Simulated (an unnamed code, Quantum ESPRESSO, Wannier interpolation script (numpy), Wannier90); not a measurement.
# ZrRh: intrinsic spin Hall effect, part 2 of 2

How well does ZrRh turn a charge current into a spin current?

Quantum ESPRESSO and Wannier90; PBEsol, plane waves, spinors with spin–orbit coupling; Wannier interpolation.

So far. Step 2 (Self-consistent run): The run, held to time reversal, converged; its Fermi energy lies at 18.43 eV on this program's zero.

## 7. Check of the interpolation

Level of this step: PBEsol plane-wave DFT on spinors with spin-orbit coupling, PseudoDojo norm-conserving fully relativistic potentials; Wannier interpolation (Wannier90).

Before any sum the model is held against the path.

Contents of w.win:

```
(the same file with)
geninterp = true
```

The run is started by

```bash
$ OMP_NUM_THREADS=1 postw90.x w > geninterp.out
```

The program printed:

```text
[excerpt: banners, tables of k-points and intermediate centres left out]
                                    SYSTEM
                                    ------
                              Lattice Vectors (Ang)
                    a_1     3.246242   0.000000   0.000000
                    a_2     0.000000   3.246242   0.000000
                    a_3     0.000000   0.000000   3.351264
                   Unit Cell Volume:      35.31591  (Ang^3)
                        Reciprocal-Space Vectors (Ang^-1)
                    b_1     1.935526   0.000000   0.000000
                    b_2     0.000000   1.935526   0.000000
                    b_3     0.000000   0.000000   1.874870
 *----------------------------------------------------------------------------*
 |   Site       Fractional Coordinate          Cartesian Coordinate (Ang)     |
 +----------------------------------------------------------------------------+
 | zr   1   0.00000   0.00000   0.50000   |    0.00000   0.00000   1.67563    |
 | rh   1   0.50000   0.50000   0.00000   |    1.62312   1.62312   0.00000    |
 *----------------------------------------------------------------------------*
 *-------------------------------- POSTW90 -----------------------------------*
 |  Number of Wannier Functions               :                36             |
 |  Number of electrons per state             :                 1             |
 |  Scissor shift applied to conduction bands :             0.000             |
 |  Number of valence bands                   :       not defined             |
 |  Fermi energy (eV)                         :             0.000             |
 |  Output verbosity (1=low, 5=high)          :                 1             |
 |  Timing Level (1=low, 5=high)              :                 1             |
[... cut ...]
 *----------------------------------------------------------------------------*
 *----------------------------------------------------------------------------*
 *------------------------Generic Band Interpolation--------------------------*
 |  Compute Properties at given k-points      :                 T             |
 |  Calculate band gradients                  :                 F             |
 |  Write data into a single file             :                 T             |
 *----------------------------------------------------------------------------*
 *---------------------------------- K-MESH ----------------------------------*
 +----------------------------------------------------------------------------+
 |                    Distance to Nearest-Neighbour Shells                    |
 |                    ------------------------------------                    |
 |          Shell             Distance (Ang^-1)          Multiplicity         |
 |          -----             -----------------          ------------         |
 +----------------------------------------------------------------------------+
 | The b-vectors are chosen automatically                                     |
 | The following shells are used:                       1,  2                 |
 +----------------------------------------------------------------------------+
 |                        Shell   # Nearest-Neighbours                        |
 |                        -----   --------------------                        |
 |                          1               2                                 |
 |                          2               4                                 |
 +----------------------------------------------------------------------------+
 | Completeness relation is fully satisfied [Eq. (B1), PRB 56, 12847 (1997)]  |
 +----------------------------------------------------------------------------+
 |                  b_k Vectors (Ang^-1) and Weights (Ang^2)                  |
 |                  ----------------------------------------                  |
 |            No.         b_k(x)      b_k(y)      b_k(z)        w_b           |
 |            ---        --------------------------------     --------        |
 +----------------------------------------------------------------------------+
 |                           b_k Directions (Ang^-1)                          |
 |                           -----------------------                          |
 |            No.           x           y           z                         |
 |            ---        --------------------------------                     |
 +----------------------------------------------------------------------------+
 Reading restart information from file w.chk :
 written on   at 20:18:04 ... done
 *---------------------------------------------------------------------------*
 |                      Generic Band Interpolation routines                  |
 *---------------------------------------------------------------------------*
 |                                All done.                                  |
 *---------------------------------------------------------------------------*
 *===========================================================================*
 *===========================================================================*
 All done: postw90 exiting
```

Wannier model against the run's bands. Electronic bands along the path, in eV, zero at the Fermi level; # counts the bands kept:

```tsv
point	#11	#12	#13	#14	#15	#16	#17	#18
Γ	-2.22	-2.22	0.86	0.86	1.19	1.19	4.17	4.17
halfway	-2.16	-2.16	0.08	0.08	1.26	1.26	1.81	1.81
X	-1.88	-1.88	-1.23	-1.23	0.26	0.26	0.48	0.48
halfway	-1.14	-1.14	-0.32	-0.32	0.55	0.55	1.89	1.89
M	-0.15	-0.15	1.22	1.22	1.23	1.23	1.97	1.97
halfway	-2.29	-2.29	0.78	0.78	0.81	0.81	1.20	1.20
Γ	-2.22	-2.22	0.86	0.86	1.19	1.19	4.17	4.17
halfway	-2.04	-2.04	-0.12	-0.12	1.17	1.17	2.10	2.10
Z	-1.79	-1.79	-1.36	-1.36	-0.14	-0.14	0.87	0.87
halfway	-1.26	-1.26	-0.69	-0.69	0.32	0.32	1.78	1.78
R	-0.41	-0.41	0.97	0.97	1.07	1.07	1.53	1.53
```

The same for DFT:

```tsv
point	#11	#12	#13	#14	#15	#16	#17	#18
Γ	-2.22	-2.22	0.86	0.86	1.19	1.19	4.10	4.10
X	-1.88	-1.88	-1.23	-1.23	0.26	0.26	0.48	0.48
M	-0.15	-0.15	1.22	1.22	1.23	1.23	1.97	1.97
Γ	-2.22	-2.22	0.86	0.86	1.19	1.19	4.10	4.10
Z	-1.79	-1.79	-1.36	-1.36	-0.14	-0.14	0.87	0.87
R	-0.41	-0.41	0.97	0.97	1.07	1.07	1.53	1.53
```

Read from the output:

```
miss along the path near the Fermi energy, r.m.s.  : 0.02 eV
miss along the path near the Fermi energy, largest : 0.1059 eV
```

## 8. Berry-phase sums

Now the model is summed over the zone. Several meshes show the convergence; the finer ones use the symmetry of the state to skip equivalent points.

A script takes Wannier90's subspace and gauge as they are, with no iterations of its own, and reads the exact spin matrices. Pairs of states closer than 0.02 eV are damped in the spin and orbital sums (the key broadening serves the optics alone). Meshes are rounded to multiples of the Wannier mesh, and the results are averaged over the point group, which imposes its zeros and equalities. The key l_leaves_out drops the listed p shells from the orbital operator. 

Contents of berry.in:

```
seed = w
model = wannier90
reduce_mesh = true
fermi_energy = 18.43373
temperature = 100
threads = 2
electrons = 13
meshes = 20 20 20  44 44 44  64 64 64
outer_window = 11.18 56.23
frozen_window = 11.18 21.43
l_leaves_out = 2 5  # p shells of the metals
broadening = 0.05
```

The run is started by

```bash
$ python berry.py berry.in
```

The program printed:

```text
Wannier interpolation of Berry-phase quantities

 bands 74, functions 36, k-points 64 (4 4 4), neighbours 6
 states in the outer window: 64 to 72; frozen: 16 to 22
 subspace: Omega_I = 33.0366 A^2 [...]; least singular value of the projections 3.86e-02; [...]; share on the trial orbitals 0.9680
 total spread 55.8701 A^2
   n      centre (A)                     spread (A^2)
   1    0.0000    0.0000    1.6756     2.4664
   2    0.0000    0.0000    1.6756     2.4664
   3    0.0000    0.0000    1.6756     2.5615
   4    0.0000    0.0000    1.6756     2.5615
   5    0.0000    0.0000    1.6756     2.5017
   6    0.0000    0.0000    1.6756     2.5017
[...]
sums are averaged over 32 operations of the point group (16 with time reversal)
 Fermi level of the model for 13 electrons at 100 K: 18.4059 eV (-28 meV from the typed one)
 model ready after 8 s

 anomalous Hall conductivity at the Fermi level (S/cm)
   mesh            T = 0: yz          zx          xy    |  T: yz          zx          xy       seconds   points summed
   20   20   20          0.0         0.0         0.0  |         0.0         0.0         0.0      11.2      8000
   44   44   44          0.0         0.0         0.0  |         0.0         0.0         0.0      11.2      8064
   64   64   64          0.0         0.0         0.0  |         0.0         0.0         0.0      35.6     25920
 mesh 20 20 20: spin Hall z:xy x:yz y:zx     514.1     311.2     322.3; orbital    2370.3    2216.3    1907.3; Nernst   0.000   0.000   0.000
 mesh 44 44 44: spin Hall z:xy x:yz y:zx     527.6     320.4     348.3; orbital    2197.8    2278.8    2131.3; Nernst   0.000   0.000   0.000
 mesh 64 64 64: spin Hall z:xy x:yz y:zx     525.5     315.8     344.8; orbital    2265.6    2258.0    2080.2; Nernst   0.000   0.000   0.000
 largest part removed by the averaging on the shifted mesh 20 20 20 (noise of model and mesh): ahc 0, shc 18, ohc 195

 at the Fermi level, T = 100 K: states below 13.000, density of states 1.842 /eV a cell
[...]
plasma energies xx yy zz (eV):    6.603    6.603    6.704
[...]
spin Hall conductivity ((hbar/e) S/cm); rows current, columns field
   x         0.0        0.0        0.0
             0.0        0.0      315.8
             0.0     -344.8        0.0
   y         0.0        0.0     -315.8
             0.0        0.0        0.0
           344.8        0.0        0.0
   z         0.0      525.5        0.0
          -525.5        0.0        0.0
             0.0        0.0        0.0
 orbital (atom-centred) Hall conductivity ((hbar/e) S/cm); rows current, columns field
   x         0.0        0.0        0.0
             0.0        0.0     2258.0
             0.0    -2080.2        0.0
   y         0.0        0.0    -2258.0
             0.0        0.0        0.0
          2080.2        0.0        0.0
   z         0.0     2265.6        0.0
         -2265.6        0.0        0.0
             0.0        0.0        0.0
[...]
done after 65 s
```

Wall time 66 s (2 threads); peak memory 0.35 GiB.

Counting electrons on the dense mesh moves the Fermi energy by -28 meV from the typed one; the mesh and smearing of the self-consistent run and the miss of the model all enter. All sums of the script use the moved value.

The model follows the run's bands within 1.5 eV of the Fermi energy to 20 meV r.m.s. and 106 meV at worst, inside the 50 and 400 meV that were set as limits.

On the meshes from coarse to fine the spin Hall component z:xy at 100 K reads 514, 528 and 526 (hbar/e) S/cm. The last step changes it by under 1 %, so at the Fermi energy the sum has settled for this model.

T = 100 K, mesh [64, 64, 64]. Spin Hall conductivity against shift of the Fermi energy, zero at the neutral filling; values in (hbar/e) S/cm:

```tsv
shift of the Fermi energy (eV)	z:xy	x:yz	y:zx
-1.50	113	138	136
-1.40	107	142	139
-1.35	110	146	144
-1.25	114	166	163
-1.20	104	167	167
-1.10	153	238	235
-1.00	168	230	213
-0.95	189	246	242
-0.85	164	295	289
-0.75	182	658	654
-0.70	193	943	946
-0.60	249	387	394
-0.55	303	356	373
-0.45	749	677	696
-0.35	1284	672	682
-0.30	852	498	501
-0.20	512	422	425
-0.10	629	360	414
-0.05	602	345	365
0.00	526	316	345
0.05	488	311	296
0.10	453	318	316
0.20	403	252	217
0.30	352	123	128
0.35	350	84	45.7
0.45	297	-31.2	-34.7
0.55	236	68.5	62.2
0.60	186	121	101
0.70	25.1	193	174
0.75	-120	222	174
0.85	-108	207	174
0.95	467	280	277
1.00	420	267	256
1.10	262	153	151
1.20	524	468	477
1.25	3.2	174	194
1.35	-252	100	125
1.40	-282	20.6	41
1.50	-240	-145	-136
```

The orbital current is built from atom-centred L of d and f shells and p of p-block atoms; its size, and at times its sign, hang on that choice and on the model.

T = 100 K, mesh [64, 64, 64]. Orbital Hall conductivity against shift of the Fermi energy, zero at the neutral filling; values in (hbar/e) S/cm:

```tsv
shift of the Fermi energy (eV)	z:xy	x:yz	y:zx
-1.50	1700	2132	1731
-1.40	1839	2363	1878
-1.30	1996	2599	2048
-1.20	2154	2789	2201
-1.10	2301	2945	2365
-1.00	2479	3120	2480
-0.90	2623	3196	2547
-0.80	2692	3134	2661
-0.65	2814	2176	2783
-0.55	2867	2078	2804
-0.45	2803	2010	2845
-0.35	2122	1934	2849
-0.25	2522	1905	1917
-0.15	2431	1959	1825
-0.05	2290	2122	1951
0.00	2266	2258	2080
0.05	2304	2375	2192
0.15	2525	2614	2407
0.25	2725	2876	2699
0.35	2845	3394	3247
0.45	2874	4396	4223
0.55	3126	4976	4598
0.65	3618	4875	4551
0.80	5429	4616	4573
0.90	6057	4590	4807
1.00	5899	4689	4902
1.10	5560	4455	5341
1.20	5166	4162	5201
1.30	4608	3402	4411
1.40	4500	2783	4267
1.50	4174	2501	4548
```

Lorentzian half width 0.05 eV; sound only where both levels lie in the frozen window. Interband conductivity against photon energy:

```tsv
photon energy (eV)	Re xx = Re yy (S/cm)	Re zz (S/cm)
0.000	1297	1220
0.200	2994	2355
0.400	2235	1194
0.600	2651	1517
0.800	2878	2646
1.000	2931	2598
1.200	3253	2751
1.400	2797	2632
1.600	2323	2384
1.800	2407	2427
2.000	2787	2611
2.200	3246	2790
2.400	3462	2838
2.600	4208	3379
2.800	5246	4574
3.000	6251	6093
3.200	7172	7841
3.400	8359	8713
3.600	10544	10298
3.800	11115	10481
4.000	9463	10506
4.200	8319	9946
4.400	7788	9513
4.600	8749	8426
4.800	7711	7374
5.000	7366	7544
5.200	7807	8347
5.400	8723	8482
5.600	8834	9050
5.800	9167	9121
6.000	7666	7547
```

## 9. Spin Hall conductivity by postw90

postw90 gives one component by its own formula, as a check of size and sign.

Contents of w.win:

```
(the same file with)
berry = true
berry_task = shc
shc_method = qiao
berry_kmesh = 12 12 12
shc_alpha = 2
shc_beta = 3
shc_gamma = 1
kubo_adpt_smr = false
kubo_smr_fixed_en_width = 0.05
fermi_energy_min = 17.4337
fermi_energy_max = 19.4337
fermi_energy_step = 0.1
```

The run is started by

```bash
$ OMP_NUM_THREADS=1 mpirun -n 2 postw90.x w > shc.out
```

The program printed:

```text
[excerpt: banners, tables of k-points and intermediate centres left out]
                                    SYSTEM
                                    ------
                              Lattice Vectors (Ang)
                    a_1     3.246242   0.000000   0.000000
                    a_2     0.000000   3.246242   0.000000
                    a_3     0.000000   0.000000   3.351264
                   Unit Cell Volume:      35.31591  (Ang^3)
                        Reciprocal-Space Vectors (Ang^-1)
                    b_1     1.935526   0.000000   0.000000
                    b_2     0.000000   1.935526   0.000000
                    b_3     0.000000   0.000000   1.874870
 *----------------------------------------------------------------------------*
 |   Site       Fractional Coordinate          Cartesian Coordinate (Ang)     |
 +----------------------------------------------------------------------------+
 | zr   1   0.00000   0.00000   0.50000   |    0.00000   0.00000   1.67563    |
 | rh   1   0.50000   0.50000   0.00000   |    1.62312   1.62312   0.00000    |
 *----------------------------------------------------------------------------*
 *-------------------------------- POSTW90 -----------------------------------*
 |  Number of Wannier Functions               :                36             |
 |  Number of electrons per state             :                 1             |
 |  Scissor shift applied to conduction bands :             0.000             |
 |  Number of valence bands                   :       not defined             |
 |  Fermi energy     :      21 steps from   17.434 to   19.434 eV             |
 |  Output verbosity (1=low, 5=high)          :                 1             |
 |  Timing Level (1=low, 5=high)              :                 1             |
[... cut ...]
 +----------------------------------------------------------------------------+
 | Completeness relation is fully satisfied [Eq. (B1), PRB 56, 12847 (1997)]  |
 +----------------------------------------------------------------------------+
 |                  b_k Vectors (Ang^-1) and Weights (Ang^2)                  |
 |                  ----------------------------------------                  |
 |            No.         b_k(x)      b_k(y)      b_k(z)        w_b           |
 |            ---        --------------------------------     --------        |
 +----------------------------------------------------------------------------+
 |                           b_k Directions (Ang^-1)                          |
 |                           -----------------------                          |
 |            No.           x           y           z                         |
 |            ---        --------------------------------                     |
 +----------------------------------------------------------------------------+
 Reading restart information from file w.chk :
 written on   at 20:18:04 ... done
 Reading overlaps from w.mmn in get_AA_R
 Reading spin matrices from w.spn in get_SS_R : Created
 Reading spin matrices from w.spn in get_SHC_R : Created
 Reading overlaps from w.mmn in get_SHC_R
 Properties calculated in module  b e r r y
   * Spin Hall Conductivity
     Qiao's SHC (Phys.Rev.B 98.214402)
     Fermi energy scan
 Calculation started
 Interpolation grid: 12 12 12
 Using fixed smearing
       fixed smearing width    0.050 eV
 Output data files related to Spin Hall conductivity:
   * w-shc-fermiscan.dat
 All done: postw90 exiting
```

T = 0 K, mesh [12, 12, 12]. Table of spin Hall conductivity, x:yz by shift of the Fermi energy, zero at the Fermi energy typed for the model:

```tsv
shift of the Fermi energy (eV)	spin Hall conductivity, x:yz ((hbar/e) S/cm)
-1.000	719
-0.900	534
-0.800	986
-0.700	435
-0.600	399
-0.500	450
-0.400	1023
-0.300	528
-0.200	876
-0.100	389
0.000	665
0.100	258
0.200	248
0.300	262
0.400	206
0.500	111
0.600	328
0.700	156
0.800	225
0.900	245
1.000	105
```

The scan is centred on the Fermi energy typed for the model. At zero temperature and on this coarse mesh it is a rough check: at zero shift it gives 665, and the dense sum at 100 K gave 316 for this component, at a Fermi energy moved by -28 meV. The two also damp close pairs of states differently (0.05 and 0.02 eV), which matters where spin–orbit splittings are that small.

## 10. Size in conductance quanta

The volume an atom is 17.66 Å³, and its cube root, d = 2.60 Å, serves as a length scale. One conductance quantum over that length gives (e²/h)/d = 3.874×10⁻⁵ S / 2.60×10⁻⁸ cm = 1490 S/cm. The computed 526 (ħ/e) × S/cm is 0.35 of that. For a sample with a resistivity of 50 μΩ cm (σ = 2×10⁴ S/cm, a value assumed for the example) the spin Hall angle, θ = (2e/ħ) σ_s/σ, would be 2 × 526/20000 = 5.3 %; authors who leave out the factor 2 quote half of that.

## 11. Outcome

| Item | Value |
| --- | --- |
| spin Hall conductivity z:xy (spin:current,field) at 100 K | 526 (hbar/e) S/cm |
| orbital Hall conductivity z:xy at 100 K, atom-centred L of d and f shells and p of p-block atoms | 2266 (hbar/e) S/cm |
| Wannier functions | 36, miss along the path 20 meV r.m.s. near the Fermi energy |

What this shows: The spin Hall conductivity z:xy is 526 (hbar/e) S/cm, a sizeable value. Along the transition series the intrinsic spin Hall conductivity tends to be negative up to about seven s and d electrons an atom and positive beyond, following the sign of L·S. This crystal has 6.5, near the change of sign. Only the intrinsic part is computed; wherever there are carriers, scattering adds side-jump and skew parts of either sign. The cell comes from a database of computed structures and need not be a phase that has been made.

[Logs and program files are shortened in this print: banners, set-up blocks, solver, clock and traceback lines can be left out without a mark of their own.]

[Logs are printed without paths, hosts, clocks, repeated set-up lines and the standing remarks that a program may print on its own settings, such as how far it seeks lower states.]

[Hosts, paths, dates, database ids (printed as entryN), source tags and the programs' standing remarks are cut or masked in the printed files.]

[Where a cell is said to come from a database of computed structures, the database is the Materials Project.]

[Lattice constants of own cells that a recipe calls measured were typed without a cited source.]

[This study's Quantum ESPRESSO runs used version 7.5.]
